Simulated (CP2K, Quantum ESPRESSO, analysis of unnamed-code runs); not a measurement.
## Levels of H_i (on a bond, by Cl) in AgCl (Fm-3m), rung by rung (CP2K)

Question: at which Fermi levels does H_i (on a bond, by Cl) in AgCl (Fm-3m) change its charge, and how much of the answer depends on the basis and the functional? The model is a cell of 64 host atoms with 1 H put in.

Method: CP2K Gaussian and plane waves DFT, PBEsol, SR-DZVP basis, GTH potentials; charged supercells in a uniform background, point-charge correction with alignment at far sites; energies and band edges count from a defect-free reference that was run again at each level, in CP2K 2026.2.

### 1. The structure

The cell holds 65 atoms: 32 Ag, 32 Cl and 1 H. Its edges and angles: a = 11.091 Å, b = 11.091 Å, c = 11.091 Å, α = 90.0°, β = 90.0°, γ = 90.0°. It derives from AgCl (space group Fm-3m). Nearest the centre at fractional (0.252, 0.619, 0.497): H65 at 0.00 Å, Cl31 at 1.30 Å, Ag28 at 1.44 Å, Ag19 at 3.03 Å, Ag57 at 3.05 Å, Ag25 at 3.07 Å, Ag27 at 3.07 Å, Cl24 at 3.08 Å.

The host's dielectric constants go in as inputs: 5.53 for the electrons alone, 12.62 with the ions, from a response run on this crystal (DFPT, PBEsol, Quantum ESPRESSO) at that run's own cell.

The cell's shortest repeat is 11.1 Å.

The lattice is that of the generated start and is not relaxed at this level, so the cell is under some stress. The defect cells started from host positions that belonged to a slightly different cell and were relaxed from there (far atoms can keep part of that offset, which is not corrected); the defect-free reference was therefore run again, with its atoms relaxed in this cell from the symmetric sites after random displacements of about 0.02 Å, and all energies, band edges, site potentials and the largest displacements by state count from it. The distances above are those of the first positions.

### 2. Band edges

Levels are counted from the valence top, which comes from the defect-free supercell, zone centre alone; the energy of the host comes from the defect-free supercell at the defects' own k-points, so that the host's part of the sampling error cancels.

The reference run again (same program, basis, grids and k-point as the defect cells; input and log not shown here) gives a total energy of -45206.885 eV, 0.169 eV below the mismatched cell, a highest filled level at 3.646 eV and a lowest empty one at 4.294 eV on its own zero.

The gap at this level is 0.65 eV.

Test of the sampling: at the zone centre alone the host's energy lies under 1 meV an atom below its value on a dense mesh of the primitive cell, both taken in plane waves, close enough for the relaxations.

### 3. Relaxing each charge state

Each state starts from the atoms near the defect displaced at random, so that no symmetry of the ideal site is imposed. An odd electron count needs spin polarisation, and the total moment is held fixed to keep the state apart from its neighbours in spin. Charge 0 is shown in full.

defect.inp

```
&GLOBAL
  PROJECT defect
  RUN_TYPE GEO_OPT
  PRINT_LEVEL LOW
&END GLOBAL
&FORCE_EVAL
  METHOD QS
  &DFT
    BASIS_SET_FILE_NAME BASIS_MOLOPT
    POTENTIAL_FILE_NAME GTH_POTENTIALS
    UKS T
    MULTIPLICITY 2
    &MGRID
      CUTOFF 500
      REL_CUTOFF 45
      NGRIDS 5
    &END MGRID
    &QS
      METHOD GPW
      EPS_DEFAULT 1.0E-10
      EXTRAPOLATION USE_PREV_P
    &END QS
    &SCF
      SCF_GUESS ATOMIC
      EPS_SCF 1.0E-5
      MAX_SCF 150
      ADDED_MOS 16 16
      CHOLESKY OFF
      EPS_EIGVAL 1.0E-7
      &DIAGONALIZATION ON
        ALGORITHM STANDARD
      &END DIAGONALIZATION
      &MIXING ON
        METHOD BROYDEN_MIXING
        ALPHA 0.2
        BETA 1.5
        NBUFFER 8
      &END MIXING
      &SMEAR ON
        METHOD FERMI_DIRAC
        ELECTRONIC_TEMPERATURE [K] 116.045
        FIXED_MAGNETIC_MOMENT 1
      &END SMEAR
    &END SCF
    &XC
      &XC_FUNCTIONAL
        &GGA_X_PBE_SOL
        &END GGA_X_PBE_SOL
        &GGA_C_PBE_SOL
        &END GGA_C_PBE_SOL
      &END XC_FUNCTIONAL
    &END XC
    &PRINT
      &KPOINTS ON
      &END KPOINTS
      &MULLIKEN ON
        &EACH
          QS_SCF 0
          GEO_OPT 0
          CELL_OPT 0
          MD 0
        &END EACH
        ADD_LAST NUMERIC
      &END MULLIKEN
      &MO ON
        ENERGIES T
        OCCUPATION_NUMBERS T
        &EACH
          QS_SCF 0
          GEO_OPT 0
          CELL_OPT 0
          MD 0
        &END EACH
        ADD_LAST NUMERIC
      &END MO
      &E_DENSITY_CUBE ON
        STRIDE 2 2 2
        &EACH
          QS_SCF 0
          GEO_OPT 0
          CELL_OPT 0
          MD 0
        &END EACH
        ADD_LAST NUMERIC
      &END E_DENSITY_CUBE
      &V_HARTREE_CUBE ON
        STRIDE 2 2 2
        &EACH
          QS_SCF 0
          GEO_OPT 0
          CELL_OPT 0
          MD 0
        &END EACH
        ADD_LAST NUMERIC
      &END V_HARTREE_CUBE
    &END PRINT
  &END DFT
  &SUBSYS
    &CELL
      A 11.0906520000 0.0000000000 0.0000000000
      B 0.0000000000 11.0906520000 0.0000000000
      C 0.0000000000 0.0000000000 11.0906520000
      PERIODIC XYZ
    &END CELL
    &COORD
      Ag  0.0438229375 0.0180297969 0.0290985938
      Ag  0.0640309375 2.7849077969 2.7644475938
      Ag  2.8136699375 0.0472757969 2.7889425938
      Ag  2.7771179375 2.8090207969 0.0430585938
      Cl  0.0602969375 0.0231147969 2.7912705937
      Cl  0.0313919375 2.7469407969 0.0263825938
      Cl  2.8059409375 0.0480647969 0.0312495938
      Cl  2.7975269375 2.7896017969 2.7908785938
      Ag  0.0294409375 0.0237657969 5.5293245938
      Ag  0.0435299375 2.7709917969 8.2638285938
      Ag  2.7900839375 0.0381287969 8.2860275938
      Ag  2.7866659044 2.8380127167 5.5708356464
      Cl  0.0231669375 0.0149027969 8.2662595938
      Cl  0.0711609375 2.7934017969 5.5145805937
      Cl  2.7339421544 0.0056021589 5.5387570256
      Cl  2.7771719375 2.7801687969 8.2878505938
      Ag  0.0214379375 5.5131997969 0.0409815938
      Ag  -0.0090308265 8.2994778063 2.8393878105
      Ag  2.7851706913 5.5590901240 2.8220645013
      Ag  2.7731639375 8.3009027969 0.0399725938
      Cl  -0.0230503780 5.5594942545 2.8210416841
      Cl  0.0244009375 8.2965447969 0.0654285937
      Cl  2.7571619375 5.5468537969 0.0603855938
      Cl  2.7529431961 8.2880627677 2.7685511449
      Ag  0.0823269970 5.5000396990 5.5433642846
      Ag  0.0391129473 8.3013770800 8.3341269627
      Ag  2.7451575824 5.5034491843 8.2557921818
      Ag  2.7840467452 8.3190354722 5.5858271149
      Cl  0.0802840198 5.4888846266 8.2886314290
      Cl  0.0507261031 8.2878087988 5.5152559369
      Cl  2.7954877611 5.5262484132 5.4745576327
      Cl  2.7478810055 8.2477122889 8.2786878648
      Ag  5.5391269375 0.0268297969 0.0455345938
      Ag  5.5623519375 2.7819337969 2.7879555938
      Ag  8.3135789375 0.0551277969 2.7623685937
      Ag  8.2733069375 2.7997367969 0.0289195938
      Cl  5.5534249375 0.0344267969 2.7928205938
      Cl  5.5273259375 2.7949757969 0.0479165938
      Cl  8.2738709375 0.0373557969 0.0201745938
      Cl  8.3146649375 2.8002087969 2.7655005937
      Ag  5.5252279375 0.0190527969 5.5376105938
      Ag  5.5451539375 2.7819487969 8.2931535938
      Ag  8.2859159375 0.0399637969 8.2629335938
      Ag  8.3052729375 2.7566427969 5.5266375937
      Cl  5.5503339375 0.0484117969 8.2839775938
      Cl  5.5409199375 2.7655177969 5.5382455938
      Cl  8.2881549375 0.0401547969 5.5159525937
      Cl  8.2997929375 2.8018537969 8.2867165938
      Ag  5.5209869375 5.5330677969 0.0349505938
      Ag  5.5201586688 8.3052103067 2.7488905704
      Ag  8.2563739375 5.5552147969 2.7782015937
      Ag  8.2776049375 8.3009567969 0.0295085938
      Cl  5.5346899802 5.4746564247 2.7727741788
      Cl  5.5286839375 8.2684977969 0.0175565938
      Cl  8.2851099375 5.5569657969 0.0124235938
      Cl  8.2520939375 8.3027407969 2.7895505938
      Ag  5.5429024555 5.5406965004 5.4901694080
      Ag  5.5325112964 8.2523082140 8.3222162734
      Ag  8.2648859375 5.5389977969 8.2766665938
      Ag  8.2929139375 8.2591487969 5.5258105938
      Cl  5.5366244691 5.5147452103 8.3029709253
      Cl  5.5670544331 8.3067007686 5.5199125910
      Cl  8.2754609375 5.4873137969 5.5452835938
      Cl  8.2662439375 8.2750677969 8.2620795938
      H   2.8122900717 6.8145312252 5.5126964276
    &END COORD
    &KIND Ag
      BASIS_SET DZVP-MOLOPT-SR-GTH-q11
      POTENTIAL GTH-PBE-q11
    &END KIND
    &KIND Cl
      BASIS_SET DZVP-MOLOPT-SR-GTH-q7
      POTENTIAL GTH-PBE-q7
    &END KIND
    &KIND H
      BASIS_SET DZVP-MOLOPT-SR-GTH-q1
      POTENTIAL GTH-PBE-q1
    &END KIND
    &PRINT
      &ATOMIC_COORDINATES ON
      &END ATOMIC_COORDINATES
      &CELL ON
      &END CELL
    &END PRINT
  &END SUBSYS
  &PRINT
    &FORCES ON
    &END FORCES
  &END PRINT
&END FORCE_EVAL
&MOTION
  &GEO_OPT
    OPTIMIZER BFGS
    MAX_ITER 80
    MAX_FORCE [eV*angstrom^-1] 0.04
    RMS_FORCE [eV*angstrom^-1] 0.04
    MAX_DR 5.0E-2
    RMS_DR 3.0E-2
  &END GEO_OPT
  &PRINT
    &TRAJECTORY ON
    &END TRAJECTORY
    &CELL ON
    &END CELL
    &FORCES ON
    &END FORCES
    &RESTART OFF
    &END RESTART
    &RESTART_HISTORY OFF
    &END RESTART_HISTORY
  &END PRINT
&END MOTION
```

On the command line:

```sh
> OMP_NUM_THREADS=1 cp2k.psmp -i defect.inp -o defect.out
```

Numbers of over 12 decimals in the logs are rounded to 6 here.

Output:

```text
CP2K| version string:                                       CP2K version 2026.2
 CP2K| Input file name                                                defect.inp

[...]
GLOBAL| Basis set file name                                        BASIS_MOLOPT
 GLOBAL| Potential file name                                      GTH_POTENTIALS
[...]
GLOBAL| Project name                                                     defect
 GLOBAL| Run type                                                        GEO_OPT
[...]
GLOBAL| Total number of message passing processes                             1
 GLOBAL| Number of threads for this process                                    1
[...]
CELL| Volume [angstrom^3]:                                          1364.178608
 CELL| Vector a [angstrom]:      11.091     0.000     0.000   |a| =    11.090652
 CELL| Vector b [angstrom]:       0.000    11.091     0.000   |b| =    11.090652
 CELL| Vector c [angstrom]:       0.000     0.000    11.091   |c| =    11.090652
 CELL| Angle (b,c), alpha [degree]:                                    90.000000
 CELL| Angle (a,c), beta  [degree]:                                    90.000000
 CELL| Angle (a,b), gamma [degree]:                                    90.000000
 CELL| Numerically orthorhombic:                                             YES
 CELL| Periodicity                                                           XYZ

[...]
TOTAL NUMBERS AND MAXIMUM NUMBERS

  Total number of            - Atomic kinds:                                   3
                             - Atoms:                                         65
                             - Shell sets:                                    65
                             - Shells:                                       387
                             - Primitive Cartesian functions:                293
                             - Cartesian basis functions:                   1413
                             - Spherical basis functions:                   1221

  Maximum angular momentum of- Orbital basis functions:                        3
                             - Local part of the GTH pseudopotential:          2
                             - Non-local part of the GTH pseudopotential:      4

 MODULE QUICKSTEP: ATOMIC COORDINATES IN ANGSTROM

   Atom Kind Element         X             Y             Z       Z(eff)     Mass
[... as in the input ...]

 SCF PARAMETERS         Density guess:                                    ATOMIC
                        --------------------------------------------------------
                        max_scf:                                             150
                        max_scf_history:                                       0
                        max_diis:                                              4
                        --------------------------------------------------------
                        eps_scf:                                        1.00E-05
                        eps_scf_history:                                0.00E+00
                        eps_diis:                                       1.00E-01
                        eps_eigval:                                     1.00E-07
                        --------------------------------------------------------
                        level_shift [a.u.]:                             0.000000
                        added MOs                                        16   16
                        --------------------------------------------------------
                        Mixing method:                            BROYDEN_MIXING
                                                charge density mixing in g-space
                        --------------------------------------------------------
                        Smear method:                                FERMI_DIRAC
                        Electronic temperature [K]:                        116.0
                        Electronic temperature [a.u.]:                  3.67E-04
                        Accuracy threshold:                             1.00E-10
                        Fixed magnetic moment set to:                        1.0
                        --------------------------------------------------------
                        No outer SCF

 BFGS| Use rational function optimization for step estimation:                NO
 BFGS| Use model Hessian for initial guess:                                  YES
 BFGS| Restart Hessian:                                                       NO
 BFGS| Trust radius:                                                       0.472

[...]
***                     STARTING GEOMETRY OPTIMIZATION                      ***
 ***                                   BFGS                                  ***
[...]
Extrapolation method: initial_guess

 Spin 1

 Number of electrons:                                                        289
 Number of occupied orbitals:                                                289
 Number of molecular orbitals:                                               305

 Spin 2

 Number of electrons:                                                        288
 Number of occupied orbitals:                                                288
[...]
OPT| **************************************************************************

[...]
***                    GEOMETRY OPTIMIZATION COMPLETED                      ***
[...]
write_final_structure: Optimization converged, writing XYZ file gladly:
  defect-FINAL-1_47.xyz

 write_final_structure: Optimization converged, writing CIF file gladly:
  defect-FINAL-1_47.cif

 write_final_structure: Done!

                    Reevaluating energy at the minimum

 Extrapolation method: previous_p

 Spin 1

 Number of electrons:                                                        289
 Number of occupied orbitals:                                                289
 Number of molecular orbitals:                                               305

 Spin 2

 Number of electrons:                                                        288
 Number of occupied orbitals:                                                288
 Number of molecular orbitals:                                               304

 Number of orbital functions:                                               1221
 Number of independent orbital functions:                                   1221

 SCF WAVEFUNCTION OPTIMIZATION

  Step     Update method    Convergence         Total energy    Change
  ------------------------------------------------------------------------------
     1 Broy./Diag. 0.20E+00     0.00002665     -1661.8655067738 -1.66E+03
     2 Broy./Diag. 0.20E+00     0.00000356     -1661.8655615966 -5.48E-05

  *** SCF run converged in     2 steps ***

  Electronic density on regular grids:       -576.9999999977        0.0000000023
  Core density on regular grids:              576.9999999305       -0.0000000695
  Total charge density on r-space grids:       -0.0000000672
  Total charge density g-space grids:          -0.0000000672

  Overlap energy of the core charge distribution:               3.57314e-08
  Self energy of the core charge distribution:              -2996.516015
  Core Hamiltonian energy:                                    900.792523
  Hartree energy:                                             709.805229
  Exchange-correlation energy:                               -275.947299
  Electronic entropic energy:                                  -0.000000
  Fermi energy:                                                 0.174360

  Total energy:                                             -1661.865562
  Total energy (extrapolated to T->0):                      -1661.865562

 MO| ALPHA EIGENVALUES AND OCCUPATION NUMBERS
 MO|
 MO|  Index      Eigenvalue [a.u.]        Eigenvalue [eV]             Occupation
 [... lower levels ...]
 MO|    280               0.131215               3.570548               1.000000
 MO|    281               0.132351               3.601457               1.000000
 MO|    282               0.132508               3.605727               1.000000
 MO|    283               0.132913               3.616749               1.000000
 MO|    284               0.133377               3.629379               1.000000
 MO|    285               0.133655               3.636927               1.000000
 MO|    286               0.134028               3.647093               1.000000
 MO|    287               0.134409               3.657454               1.000000
 MO|    288               0.134816               3.668521               1.000000
 MO|    289               0.157153               4.276344               1.000000
[...]
MO| Sum:                                                             289.000000
 MO| E(Fermi):            0.201726 a.u.          5.489241 eV
 MO| Band gap:            0.056036 a.u.          1.524813 eV

 MO| BETA EIGENVALUES AND OCCUPATION NUMBERS
 MO|
 MO|  Index      Eigenvalue [a.u.]        Eigenvalue [eV]             Occupation
 [... lower levels ...]
[...]
MO|    300               0.267850               7.288571               0.000000
 MO|    301               0.270998               7.374241               0.000000
 MO|    302               0.278048               7.566066               0.000000
 MO|    303               0.281507               7.660196               0.000000
 MO|    304               0.282758               7.694246               0.000000
 MO| Sum:                                                             288.000000
 MO| E(Fermi):            0.146994 a.u.          3.999914 eV

  Integrated spin density:                                          1.0000000000
  Integrated absolute spin density:                                 1.0741786080

 The sum of alpha and beta density is written in Cube    file format to the file:

 defect-ELECTRON_DENSITY-1_47.cube

 The spin density is written in Cube    file format to the file:

 defect-SPIN_DENSITY-1_47.cube

 !-----------------------------------------------------------------------------!
                     Mulliken Population Analysis

 #  Atom  Element  Kind  Atomic population (alpha,beta) Net charge  Spin moment
       1     Ag       1         5.406860     5.373530     0.219610     0.033330
       2     Ag       1         5.416862     5.379710     0.203427     0.037152
       3     Ag       1         5.395319     5.358002     0.246679     0.037316
       4     Ag       1         5.433769     5.394026     0.172206     0.039743
       5     Cl       2         3.604160     3.609562    -0.213722    -0.005402
       6     Cl       2         3.594208     3.595124    -0.189332    -0.000916
       7     Cl       2         3.599936     3.601889    -0.201826    -0.001953
       8     Cl       2         3.593510     3.598540    -0.192050    -0.005030
       9     Ag       1         5.405922     5.371133     0.222945     0.034789
      10     Ag       1         5.412226     5.376503     0.211271     0.035723
[...]
61     Cl       2         3.614978     3.618798    -0.233776    -0.003820
      62     Cl       2         3.602547     3.605572    -0.208119    -0.003025
      63     Cl       2         3.615266     3.620762    -0.236028    -0.005497
      64     Cl       2         3.612685     3.616555    -0.229240    -0.003871
      65     H        3         0.442308     0.438818     0.118873     0.003490
 # Total charge and spin      289.000000   288.000000    -0.000000     1.000000

 !-----------------------------------------------------------------------------!

 ENERGY| Total FORCE_EVAL ( QS ) energy [hartree]          -1661.865562
```

Run time: 3.6 h. Hardware: 1 thread of Arm Neoverse V2, shared host; peak memory 4.1 GiB.

The trajectory file begins after the first move, so step 0 below is not the start; the moves count from the displaced start. The last entry is the final structure solved once more.

[end of part 1 of 3]

[Logs are printed without paths, hosts, clocks, repeated set-up lines and the standing remarks that a program may print on its own settings, such as how far it seeks lower states.]

[Hosts, paths, dates, database ids (printed as entryN), source tags and the programs' standing remarks are cut or masked in the printed files.]

[For some hosts the program warned that the k-mesh of the response run may be too coarse for force constants and the static dielectric constant; such warnings are not shown here.]

[Charge tables in the logs are Mulliken or Hirshfeld populations, whose sizes and signs can differ; where basis functions stand at a vacancy, SIESTA counts their charge against the missing atom's valence.]

[In relaxation paths of CP2K, step 0 can be the structure after the first move, since the trajectory file begins there, and the last row can be the final structure solved once more.]

[This study's Quantum ESPRESSO runs used version 7.5.]
